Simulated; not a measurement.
# Cu_Zr in ZrO2 (P2_1/c), charge +1

Wanted: the geometry of Cu_Zr at charge +1 in ZrO2 (P2_1/c), and the states that it brings. We take a cell of 96 host atoms with 1 Zr taken out and 1 Cu put in.

Main program and level: unnamed code; plane-wave PAW DFT, r2SCAN and PBEsol; relaxation and single points of a defect supercell at fixed charge in a uniform background.

## Step 1: Starting point

The cell holds 96 atoms: 31 Zr, 64 O and 1 Cu. Its edges and angles: a = 10.304 Å, b = 10.454 Å, c = 10.658 Å, α = 90.0°, β = 99.4°, γ = 90.0°. It derives from ZrO2 (space group P2_1/c). Nearest the centre at fractional (0.638, 0.521, 0.605): Cu88 at 0.00 Å, O90 at 2.05 Å, O24 at 2.07 Å, O68 at 2.15 Å, O77 at 2.16 Å, O91 at 2.17 Å, O93 at 2.26 Å, O58 at 2.27 Å. The cell carries charge +1.

Known beforehand: the electronic dielectric constant, principal values (4.99, 5.46, 5.48), and the static one, principal values (17.55, 22.75, 24.92), computed on the host (DFPT, PBEsol, on the r2SCAN cell), and a cell off the functional's own equilibrium shifts the ionic part.

The cell's shortest repeat is 10.3 Å.

Spin is on, and the cell's moment is fixed at 2 μB.

## Step 2: Relaxing the atoms, r2SCAN

Each atom starts 0.05 Å or so off its site in a random direction. Forces are taken at one point at (¼, ¼, ¼). The cell holds 1 electron fewer than the neutral one, with a uniform background that keeps it neutral on the whole. The moment is locked at 2 μB to get this spin state; other moments, where tried, are runs of their own.

Contents of qp1_M2.relax/input.yaml:

```yaml
crystal:
  lattice:
    - [10.30448712, 0.0, 0.00352834]
    - [0.0, 10.45403705, 0.0]
    - [-1.74354127, 0.0, 10.51483505]
  atoms:
    - { symbol: Zr, position: [0.36192815, 0.47894413, 0.39512011] }
    - { symbol: Zr, position: [0.36192815, 0.27105587, 0.14512011] }
[... 7 atom lines left out ...]
    - { symbol: O, position: [0.22480158, 0.37131398, 0.48895345] }
    - { symbol: O, position: [0.4653976, 0.33315554, 0.32798761] }
[... 1 atom line left out ...]
    - { symbol: Zr, position: [0.36192815, 0.47894413, 0.89512011] }
    - { symbol: Zr, position: [0.36192815, 0.27105587, 0.64512011] }
[... 8 atom lines left out ...]
    - { symbol: O, position: [0.4653976, 0.33315554, 0.82798761] }
    - { symbol: O, position: [0.4653976, 0.41684446, 0.57798761] }
[... 4 atom lines left out ...]
    - { symbol: O, position: [0.0346024, 0.58315554, 0.42201239] }
[... 3 atom lines left out ...]
    - { symbol: O, position: [0.27519842, 0.62131398, 0.26104655] }
[... 1 atom line left out ...]
    - { symbol: O, position: [0.4653976, 0.83315554, 0.32798761] }
[... 2 atom lines left out ...]
    - { symbol: Zr, position: [0.36192815, 0.77105587, 0.64512011] }
[... 2 atom lines left out ...]
    - { symbol: O, position: [0.0346024, 0.58315554, 0.92201239] }
    - { symbol: O, position: [0.0346024, 0.66684446, 0.67201239] }
    - { symbol: O, position: [0.27519842, 0.62868602, 0.51104655] }
[... 1 atom line left out ...]
    - { symbol: O, position: [0.27519842, 0.62131398, 0.76104655] }
[... 1 atom line left out ...]
    - { symbol: O, position: [0.4653976, 0.83315554, 0.82798761] }
    - { symbol: O, position: [0.4653976, 0.91684446, 0.57798761] }
    - { symbol: Zr, position: [0.86192815, 0.47894413, 0.39512011] }
[... 1 atom line left out ...]
    - { symbol: Zr, position: [0.63807185, 0.22894413, 0.35487989] }
[... 4 atom lines left out ...]
    - { symbol: O, position: [0.72480158, 0.37868602, 0.23895345] }
[... 1 atom line left out ...]
    - { symbol: O, position: [0.72480158, 0.37131398, 0.48895345] }
[... 2 atom lines left out ...]
    - { symbol: Zr, position: [0.86192815, 0.47894413, 0.89512011] }
    - { symbol: Zr, position: [0.86192815, 0.27105587, 0.64512011] }
    - { symbol: Zr, position: [0.63807185, 0.22894413, 0.85487989] }
[... 2 atom lines left out ...]
    - { symbol: O, position: [0.5346024, 0.16684446, 0.67201239] }
    - { symbol: O, position: [0.77519842, 0.12868602, 0.51104655] }
    - { symbol: O, position: [0.72480158, 0.37868602, 0.73895345] }
    - { symbol: O, position: [0.77519842, 0.12131398, 0.76104655] }
    - { symbol: O, position: [0.72480158, 0.37131398, 0.98895345] }
    - { symbol: O, position: [0.9653976, 0.33315554, 0.82798761] }
    - { symbol: O, position: [0.9653976, 0.41684446, 0.57798761] }
[... 2 atom lines left out ...]
    - { symbol: Zr, position: [0.63807185, 0.72894413, 0.35487989] }
[... 1 atom line left out ...]
    - { symbol: O, position: [0.5346024, 0.58315554, 0.42201239] }
    - { symbol: O, position: [0.5346024, 0.66684446, 0.17201239] }
    - { symbol: O, position: [0.77519842, 0.62868602, 0.01104655] }
[... 1 atom line left out ...]
    - { symbol: O, position: [0.77519842, 0.62131398, 0.26104655] }
    - { symbol: O, position: [0.72480158, 0.87131398, 0.48895345] }
[... 3 atom lines left out ...]
    - { symbol: Zr, position: [0.86192815, 0.77105587, 0.64512011] }
    - { symbol: Zr, position: [0.63807185, 0.72894413, 0.85487989] }
    - { symbol: Cu, position: [0.63807185, 0.52105587, 0.60487989], spin: 2.0 }
    - { symbol: O, position: [0.5346024, 0.58315554, 0.92201239] }
    - { symbol: O, position: [0.5346024, 0.66684446, 0.67201239] }
    - { symbol: O, position: [0.77519842, 0.62868602, 0.51104655] }
    - { symbol: O, position: [0.72480158, 0.87868602, 0.73895345] }
    - { symbol: O, position: [0.77519842, 0.62131398, 0.76104655] }
[... 2 atom lines left out ...]
    - { symbol: O, position: [0.9653976, 0.91684446, 0.57798761] }
  host:
    repeats: [2, 2, 2]
    atoms:
      - { symbol: Zr, position: [0.7238563, 0.95788826, 0.79024022] }
      - { symbol: Zr, position: [0.7238563, 0.54211174, 0.29024022] }
      # ... 10 more atoms of the perfect host
total_charge: 1
basis:
  ecutwfc: 500
  xc_grid: 2
hamiltonian:
  xc: r2scan
  pseudopotentials: { kind: paw, paw: { folder: soft_1 } }
kpoints:
  mp_grid: { grid: [1, 1, 1], shift: [0.25, 0.25, 0.25] }
magnetization:
  spin_polarized: true
  initial_magnetization: 2
  spin_locking: { lock_magnetization: hard }
scf:
  occupations: { method: fixed }
  max_iter: 60
output:
  forces: true
  charged_corrections:
    epsilon: [[5.41, 0.0, 0.17], [0.0, 5.46, 0.0], [0.17, 0.0, 5.06]]
    static_epsilon: [[24.57, 0.0, 1.56], [0.0, 22.75, 0.0], [1.56, 0.0, 17.9]]
    defect_position: [0.638072, 0.521056, 0.60488]
relax:
  f_tol: 0.02
  max_steps: 80
  random_displacement: { amplitude: 0.05, seed: 8539 }
checkpoint:
  write: "../qp1_M2.relax.run"
  compress: false
  write_wavefunctions: true
  write_every: 100000
```

On the command line:

```console
$ dft run input.yaml --threads 5 --pin off --max-ram 37683MiB --backend cuda --events-out ev --progress --plain --runs-dir out
```

Numbers of over 12 decimals in the logs are rounded to 6 here.

The program printed:

```text
[... repeated set-up lines and file paths are left out, and long positions are rounded to six places ...]
Warning: This run holds its total moment fixed (magnetization.spin_locking.lock_magnetization: hard) and mixes its density by anderson or broyden (scf.mixing.algorithm, typed or taken by auto). [...]
Engine: dft, x86_64-unknown-linux-gnu
Pseudopotentials: kind: paw
Pseudopotential: Zr, paw, valence charge 12, recommended cutoff 500 eV (meta_gga), soft_1/Zr.paw
Pseudopotential: O, paw, valence charge 6, recommended cutoff 500 eV (meta_gga), soft_1/O.paw
Pseudopotential: Cu, paw, valence charge 19, recommended cutoff 500 eV (meta_gga), soft_1/Cu.paw
Functional definition: r2SCAN
  parameter k0 = 0.174
  parameter k1 = 0.065
  parameter a1 = 4.9479
  exchange = r2scan_x(k0 = k0, k1 = k1, a1 = a1)
  correlation = r2scan_c
device memory: the entry about to start is reckoned to put 9.9 GiB on a device that reports 78.6 GiB free
GPU FFT provider: cuFFT
GPU libraries: cuBLAS 13.8.2, cuFFT 12.4.0, cuSOLVER 12.3.4
Crystal: 96 atoms, lattice volume = 1132.759 Å³
Basis set: ecut = 500 eV, 28759 PW (Γ), exchange–correlation on 160×160×160 points (8 copies of the dense FFT grid, shifted against one another)
Bands: 484, of which v1, the nominal top of the filled ones, is band 387 counted from 1 (386 counted from 0)
Symmetry: 1 space group operations
k-points: 1
Non-local potential: Zr, projectors of the file, l = 0: 3, l = 1: 2, l = 2: 2, l = 3: 1
Non-local potential: O, projectors of the file, l = 0: 2, l = 1: 2, l = 2: 1
Non-local potential: Cu, projectors of the file, l = 0: 3, l = 1: 2, l = 2: 3, l = 3: 1
PAW form: soft (Blöchl's): semilocal exchange-correlation on the pseudo side does not see the compensation charge
PAW frozen core: Zr, regenerated for the run's functional (the file was generated under x = pbe(κ = 0.804, μ = 0.219515), c = pbe(β = 0.066725))
PAW frozen core: O, regenerated for the run's functional (the file was generated under x = pbe(κ = 0.804, μ = 0.219515), c = pbe(β = 0.066725))
PAW frozen core: Cu, regenerated for the run's functional (the file was generated under x = pbe(κ = 0.804, μ = 0.219515), c = pbe(β = 0.066725))
PAW one-centre angular grid: Zr, 590 points (default); XC on 160 Gauss nodes
PAW one-centre angular grid: O, 302 points (default); XC on 160 Gauss nodes
PAW one-centre angular grid: Cu, 590 points (default); XC on 160 Gauss nodes
Initial density: superposition of atomic densities (chi_scale 0.1, normalization cell, long waves kept (reshape's long-wave potential 0.24 eV rms))
Starting moments: Σ|m| = 2 μB on 1 of 96 sites
Initial wavefunctions: pseudopotential atomic-orbital guess
GPU buffer pool allocated for 512000 grid points (all kernels)
GPU transforms: local potential: pruned to the plane-wave sphere, on 75×80×80; band sums: pruned to the plane-wave sphere, on 80×80×80
Functional: x = r2scan, c = r2scan; τ floored in thin density (d = 2e-4 eV/Å³)
SCF iter   1: F=—  HF=-173258.178162 eV  |F-HF|=—  |Δ(HF+E_count)|=         —  Δρ=5.11e-2 (↑4.81e-2 ↓5.11e-2)  dr2=1.22e2  dr2_τ=2.30e0  dr2_m=3.63e-1  M=2.000 μB ∫|m|=2.325 μB  β_m=1.20  ethr=3.10e-3  ⟨swp⟩=5.0  Hψ=2676  notcnv=0  defer=186
preconditioner: auto → Resta (q_TF=auto, 2.561 Å⁻¹)  ε∞=5.3  [insulator: Δε(μ)=0.177 eV  Ē_g=12.158 eV  n_scr=316 (ndim 8)  ℏωp=25.1 eV  f_vac=0.000  ε∞_Penn≈5.3]
spin=Collinear: Resta preconditioning applied to the charge; magnetization (m = ρ↑ − ρ↓) channel mixes plain (no charge-response kernel on spin).
SCF iter   2: F=—  HF=-173257.086414 eV  |F-HF|=—  |Δ(HF+E_count)|=    1.09e0  Δρ=6.72e-2 (↑2.45e-2 ↓6.72e-2)  dr2=5.25e1  dr2_τ=4.75e-1  dr2_m=1.09e1  M=2.000 μB ∫|m|=2.150 μB  β_m=1.20  ethr=3.10e-3  ⟨swp⟩=3.5  Hψ=2216  notcnv=0  defer=187  κ⁻¹=1.0e0(r=1)
SCF iter   3: F=—  HF=-173251.480993 eV  |F-HF|=—  |Δ(HF+E_count)|=    5.61e0  Δρ=2.20e-2 (↑2.04e-2 ↓2.20e-2)  dr2=1.78e1  dr2_τ=2.39e-1  dr2_m=5.86e-1  M=2.000 μB ∫|m|=2.507 μB  β_m=1.20  ethr=3.10e-3  ⟨swp⟩=4.5  Hψ=1823  notcnv=0  defer=187  κ⁻¹=6.1e-2(r=2)
SCF iter   4: F=—  HF=-173254.475214 eV  |F-HF|=—  |Δ(HF+E_count)|=    2.99e0  Δρ=1.70e-2 (↑1.40e-2 ↓1.70e-2)  dr2=9.13e0  dr2_τ=1.09e-1  dr2_m=2.88e-1  M=2.000 μB ∫|m|=3.017 μB  β_m=1.20  ethr=2.30e-3  ⟨swp⟩=2.0  Hψ=1814  notcnv=0  defer=189  κ⁻¹=2.0e-2(r=3)
SCF iter   5: F=—  HF=-173255.589417 eV  |F-HF|=—  |Δ(HF+E_count)|=    1.11e0  Δρ=1.17e-2 (↑1.17e-2 ↓9.74e-3)  dr2=4.52e0  dr2_τ=5.43e-2  dr2_m=2.05e-1  M=2.000 μB ∫|m|=3.868 μB  β_m=1.20  ethr=1.18e-3  ⟨swp⟩=2.0  Hψ=1689  notcnv=0  defer=188  κ⁻¹=1.1e-2(r=4)
SCF iter   6: F=—  HF=-173255.626242 eV  |F-HF|=—  |Δ(HF+E_count)|=   3.68e-2  Δρ=7.87e-3 (↑7.87e-3 ↓7.41e-3)  dr2=2.10e0  dr2_τ=2.99e-2  dr2_m=1.06e-1  M=2.000 μB ∫|m|=3.738 μB  β_m=1.20  ethr=5.84e-4  ⟨swp⟩=2.0  Hψ=1110  notcnv=0  defer=188  κ⁻¹=4.0e-3(r=5)
SCF iter   7: F=—  HF=-173255.647132 eV  |F-HF|=—  |Δ(HF+E_count)|=   2.09e-2  Δρ=4.81e-3 (↑4.81e-3 ↓3.31e-3)  dr2=7.51e-1  dr2_τ=1.10e-2  dr2_m=4.12e-2  M=2.000 μB ∫|m|=3.907 μB  β_m=1.20  ethr=2.71e-4  ⟨swp⟩=2.0  Hψ=1561  notcnv=0  defer=190  κ⁻¹=2.1e-3(r=6)
SCF iter   8: F=—  HF=-173255.656275 eV  |F-HF|=—  |Δ(HF+E_count)|=   9.14e-3  Δρ=2.91e-3 (↑2.91e-3 ↓2.36e-3)  dr2=2.71e-1  dr2_τ=3.38e-3  dr2_m=1.79e-2  M=2.000 μB ∫|m|=3.900 μB  β_m=1.20  ethr=9.70e-5  ⟨swp⟩=2.0  Hψ=1139  notcnv=0  defer=190  κ⁻¹=4.6e-4(r=7)
SCF iter   9: F=—  HF=-173255.696183 eV  |F-HF|=—  |Δ(HF+E_count)|=   3.99e-2  Δρ=1.72e-3 (↑1.72e-3 ↓1.40e-3)  dr2=1.08e-1  dr2_τ=1.24e-3  dr2_m=3.06e-3  M=2.000 μB ∫|m|=3.893 μB  β_m=1.20  ethr=3.50e-5  ⟨swp⟩=2.0  Hψ=1514  notcnv=0  defer=190  κ⁻¹=7.6e-5(r=8)
SCF iter  10: F=—  HF=-173255.716271 eV  |F-HF|=—  |Δ(HF+E_count)|=   2.01e-2  Δρ=1.14e-3 (↑1.14e-3 ↓9.20e-4)  dr2=3.62e-2  dr2_τ=4.35e-4  dr2_m=2.28e-3  M=2.000 μB ∫|m|=3.903 μB  β_m=1.20  ethr=1.40e-5  ⟨swp⟩=2.5  Hψ=1561  notcnv=0  defer=190  κ⁻¹=1.2e-4(r=8)
SCF iter  11: F=—  HF=-173255.724532 eV  |F-HF|=—  |Δ(HF+E_count)|=   8.26e-3  Δρ=7.68e-4 (↑5.60e-4 ↓7.68e-4)  dr2=1.39e-2  dr2_τ=1.56e-4  dr2_m=1.00e-3  M=2.000 μB ∫|m|=3.912 μB  β_m=1.20  ethr=4.68e-6  ⟨swp⟩=2.0  Hψ=1368  notcnv=0  defer=190  κ⁻¹=4.1e-4(r=8)
SCF iter  12: F=—  HF=-173255.726381 eV  |F-HF|=—  |Δ(HF+E_count)|=   1.85e-3  Δρ=5.92e-4 (↑5.57e-4 ↓5.92e-4)  dr2=1.18e-2  dr2_τ=9.91e-5  dr2_m=8.00e-4  M=2.000 μB ∫|m|=3.925 μB  β_m=1.20  ethr=1.79e-6  ⟨swp⟩=2.0  Hψ=1281  notcnv=0  defer=190  κ⁻¹=7.9e-5(r=8)
[...]
SCF iter   3: F=—  HF=-173258.182064 eV  |F-HF|=—  |Δ(HF+E_count)|=   1.05e-5  Δρ=6.19e-5 (↑5.84e-5 ↓6.19e-5)  dr2=7.32e-5  dr2_τ=1.44e-6  dr2_m=1.17e-6  M=2.000 μB ∫|m|=2.373 μB  β_m=1.20  ethr=1.75e-8  ⟨swp⟩=2.0  Hψ=1438  notcnv=0  defer=184  κ⁻¹=4.1e-2(r=2)
SCF iter   4: F=—  HF=-173258.183564 eV  |F-HF|=—  |Δ(HF+E_count)|=   1.50e-3  Δρ=4.67e-5 (↑4.05e-5 ↓4.67e-5)  dr2=3.99e-5  dr2_τ=7.42e-7  dr2_m=1.05e-6  M=2.000 μB ∫|m|=2.373 μB  β_m=1.20  ethr=9.46e-9  ⟨swp⟩=2.0  Hψ=1438  notcnv=0  defer=184  κ⁻¹=9.4e-3(r=3)
SCF iter   5: F=—  HF=-173258.183572 eV  |F-HF|=—  |Δ(HF+E_count)|=   8.66e-6  Δρ=1.11e-5 (↑1.11e-5 ↓1.09e-5)  dr2=3.36e-6  dr2_τ=6.18e-8  dr2_m=1.13e-7  M=2.000 μB ∫|m|=2.373 μB  β_m=1.20  ethr=5.15e-9  ⟨swp⟩=2.0  Hψ=1558  notcnv=0  defer=184  κ⁻¹=1.7e-3(r=4)
SCF iter   6: F=—  HF=-173258.183574 eV  |F-HF|=—  |Δ(HF+E_count)|=   1.53e-6  Δρ=6.96e-6 (↑6.00e-6 ↓6.96e-6)  dr2=1.18e-6  dr2_τ=1.69e-8  dr2_m=2.84e-8  M=2.000 μB ∫|m|=2.373 μB  β_m=1.20  ethr=4.34e-10  ⟨swp⟩=2.0  Hψ=1556  notcnv=0  defer=184  κ⁻¹=3.6e-4(r=5)
SCF iter   7: F=—  HF=-173258.183574 eV  |F-HF|=—  |Δ(HF+E_count)|=   3.65e-7  Δρ=3.45e-6 (↑3.43e-6 ↓3.45e-6)  dr2=2.69e-7  dr2_τ=5.97e-9  dr2_m=7.10e-9  M=2.000 μB ∫|m|=2.373 μB  β_m=1.20  ethr=1.53e-10  ⟨swp⟩=2.0  Hψ=1242  notcnv=0  defer=184  κ⁻¹=1.3e-4(r=6)
SCF iter   8: F=-173258.183575 eV  HF=-173258.183575 eV  |F-HF|=5.22e-8  |Δ(HF+E_count)|=   1.47e-7  Δρ=1.72e-6 (↑1.68e-6 ↓1.72e-6)  dr2=5.39e-8  dr2_τ=1.46e-9  dr2_m=1.04e-9  M=2.000 μB ∫|m|=2.373 μB  ethr=1.29e-11  ⟨swp⟩=3.0  Hψ=2524  notcnv=0
SCF 13 converged in 8 iterations: F = -173258.183575 eV  dr2 = 5.39e-8
relax step  13: F+E_penalty+E_count = -173258.18357460 eV  Δ(F+E_penalty+E_count) = -2.210e-4 eV  max|allowed force component| = 6.744e-3 eV/Å  Δτ_max = 0.0059 Å  (8 SCF iters, accepted)
NSCF: frozen V_eff on 1 k-points
the band table was solved once a step of the walk had ended and its energy, with any forces and stress, was formed, with the checks that follow a solve (4937 applications of the Hamiltonian). They found nothing against the state; [...]
iter 1 solved again at ethr=6.94e-12 eV; its pass at ethr=3.10e-3 eV (dr2=5.37e-8 eV) is discarded
SCF iter   1: F=—  HF=-173258.183575 eV  |F-HF|=—  |Δ(HF+E_count)|=         —  Δρ=1.72e-6 (↑1.68e-6 ↓1.72e-6)  dr2=5.39e-8  dr2_τ=1.46e-9  dr2_m=1.04e-9  M=2.000 μB ∫|m|=2.373 μB  β_m=1.20  ethr=6.94e-12  ⟨swp⟩=2.0  Hψ=3462  notcnv=0
SCF iter   2: F=-173258.183575 eV  HF=-173258.183575 eV  |F-HF|=3.79e-8  |Δ(HF+E_count)|=   2.56e-8  Δρ=1.25e-6 (↑1.25e-6 ↓1.22e-6)  dr2=2.84e-8  dr2_τ=7.43e-10  dr2_m=5.59e-10  M=2.000 μB ∫|m|=2.373 μB  ethr=6.94e-12  ⟨swp⟩=3.0  Hψ=2137  notcnv=0
SCF 14 converged in 2 iterations: F = -173258.183575 eV  dr2 = 2.84e-8
NSCF: frozen V_eff on 1 k-points
the band table was solved once a step of the walk had ended and its energy, with any forces and stress, was formed, with the checks that follow a solve (3554 applications of the Hamiltonian). They found nothing against the state; [...]
SCF converged after 2 iterations
Stability not checked: this state was not tested for a lower state beside it, because the mixer in use, unlike msr1, does not test its closes by its own steps (another_mixer; see scf.mixing.algorithm and scf.lower_state_search)
Magnetization: 2.0000 μB (388.0000 up, 386.0000 down)
Absolute magnetization: 2.3760 μB (∫|ρ↑−ρ↓|, with the PAW one-centre terms)
Spin contamination: 0.0278 ħ² per cell (⟨S²⟩ above its minimum at these occupations)
Per-site moments (μB) at R_I (Å): [(-0.00054665, 0.846576), (1.2433031483905522e-5, 0.845885), (2.099609494901104e-5, 0.843485), [... 93 left out ...]
Free energy (F): -173258.183575 eV
Harris-Foulkes:  -173258.183575 eV  (|F-HF|=3.79e-8)
Internal energy: -173258.183575 eV  (E = F + TS)
E sigma→0 (E₀):  -173258.183575 eV
Fermi energy:    9.796105 (↑ 9.765054, ↓ 9.796105) eV
--- Per-component energies (eV) ---
  E_band       = -4160.299069
  E_kinetic    = 20938.273239
  E_local      = -45718.534234  (includes V_loc(G=0)·N_el)
  E_nonlocal   = 6396.161808
  E_hartree    = 16477.956839
  E_xc         = -9282.426135
  E_vxc        = -12978.118518  (∫ρ·V_xc dr)
  E_paw        = -104741.289558  (= ΣΔE_a)
  E_vpaw       = -6548.245667  (= ΣTr[D̂ρ^β])
  E_aug_tail   = 0.017388  (compensation charges beyond the density's cutoff)
  E_vtau       = 794.234127  (kinetic-family band-sum trace: ∫τ·v_τ [+ j·A + Jᵃ·Aᵃ] dr)
  E_ewald      = -57320.890585
  E_core_change = -7.452335  (= ΣΔE_core)
  E_smearing   = -0.000000  (= −TS)
  E_closure    = -0.000000  (closes the sum)
  E_deformation_potential = 19.907842  (in the stress; not in F)
  Σ components = -173258.183575   (vs F -173258.183575, Δ=0.00e0)
--- Forces (eV/Å), atoms counted from 1 ---
  atom   1  Zr     0.00230499    -0.00431823     0.00181171
  atom   2  Zr    -0.00370787    -0.00373058    -0.00413204
  [... 21 atoms left out ...]
  atom  24  O     -0.00245423    -0.00667803    -0.00052759
  [... 33 atoms left out ...]
  atom  58  O     -0.00325516     0.00214535     0.00052411
  [... 9 atoms left out ...]
  atom  68  O     -0.00151896     0.00201369     0.00129427
  [... 8 atoms left out ...]
  atom  77  O     -0.00043380     0.00538230    -0.00365740
  [... 9 atoms left out ...]
  atom  87  Zr     0.00480711     0.00210563    -0.00040004
  atom  88  Cu     0.00052117    -0.00126766     0.00292984
  [... 1 atom left out ...]
  atom  90  O     -0.00010259     0.00247894    -0.00123267
  atom  91  O      0.00123535     0.00175149    -0.00325744
  [... 1 atom left out ...]
  atom  93  O      0.00242232     0.00003137    -0.00237946
  [... 3 atoms left out ...]
  max |Σ_I F_I| component: 2.68e-3 eV/Å
--- Charged-cell corrections in eV (Makov–Payne, q = +1.000 e, ε = [[24.570, 0.000, 1.560], [0.000, 22.750, 0.000], [1.560, 0.000, 17.900]]) ---
  F (periodic)     = -173258.183575  (uncorrected; the corrections below are reported, never added to it)
  E_corr1          = +0.090423  (monopole, q²α_M/2ε̄L, of the cell on which ε is isotropic)
  F Makov-Payne    = -173258.093152  (F + E_corr1; no measured alignment; for a localised charge, not one spread in a band: unchecked)
  no potential alignment in this run, which stands beside a crystal: run the host's input off dft write-host-input, and read the two finished runs by dft place-levels (neither reads a slab, a wire or a sheet, whose cell leaves a vacuum)
--- Band table (eV) ---
  k-point 0 ↑: bands = ["-108.0804", "-63.9096", "-63.8883", "-63.6852", [... 476 left out ...] "17.3331", "17.3942", "17.4296", "17.4742"]
  k-point 0 ↓: bands = ["-107.1936", "-63.2413", "-63.1849", "-62.4869", [... 476 left out ...] "17.3457", "17.4036", "17.4420", "17.4829"]
--- Relaxed structure (13 steps of the walk, 12 accepted, 0 SCFs on fresh bases) ---
  F+E_penalty+E_count = -173258.18357460 eV   max|allowed force component| = 6.744e-3 eV/Å
  atoms:
    - { symbol: Zr, position: [0.358989, 0.476449, 0.393466] }
    - { symbol: Zr, position: [0.360752, 0.269091, 0.143793] }
    [... 21 atoms left out ...]
    - { symbol: O, position: [0.468031, 0.420567, 0.576238] }
    [... 33 atoms left out ...]
    - { symbol: O, position: [0.723234, 0.367484, 0.485605] }
    [... 9 atoms left out ...]
    - { symbol: O, position: [0.724594, 0.409784, 0.726118] }
    [... 8 atoms left out ...]
    - { symbol: O, position: [0.536918, 0.579423, 0.427716] }
    [... 9 atoms left out ...]
    - { symbol: Zr, position: [0.635590, 0.726953, 0.857513] }
    - { symbol: Cu, position: [0.625421, 0.510481, 0.579323] }
    [... 1 atom left out ...]
    - { symbol: O, position: [0.548685, 0.662572, 0.673289] }
    - { symbol: O, position: [0.765830, 0.618771, 0.524516] }
    [... 1 atom left out ...]
    - { symbol: O, position: [0.797880, 0.640788, 0.781228] }
    [... 3 atoms left out ...]
```

The job ended after 34 s (1 × NVIDIA H100 80GB HBM3 with 5 threads of AMD EPYC 7R13 (Zen 3), shared host; peak memory 3.2 GiB; 70 s of CPU time).

(Part 1 of 2 ends here.)

[Logs are printed without paths, hosts, clocks, repeated set-up lines and the standing remarks that a program may print on its own settings, such as how far it seeks lower states.]

[Hosts, paths, dates, database ids (printed as entryN), source tags and the programs' standing remarks are cut or masked in the printed files.]

[A defect's name tells the site on which it was built; relaxed atoms can leave that site.]

[For some hosts the program warned that the k-mesh of the response run may be too coarse for force constants and the static dielectric constant; such warnings are not shown here.]
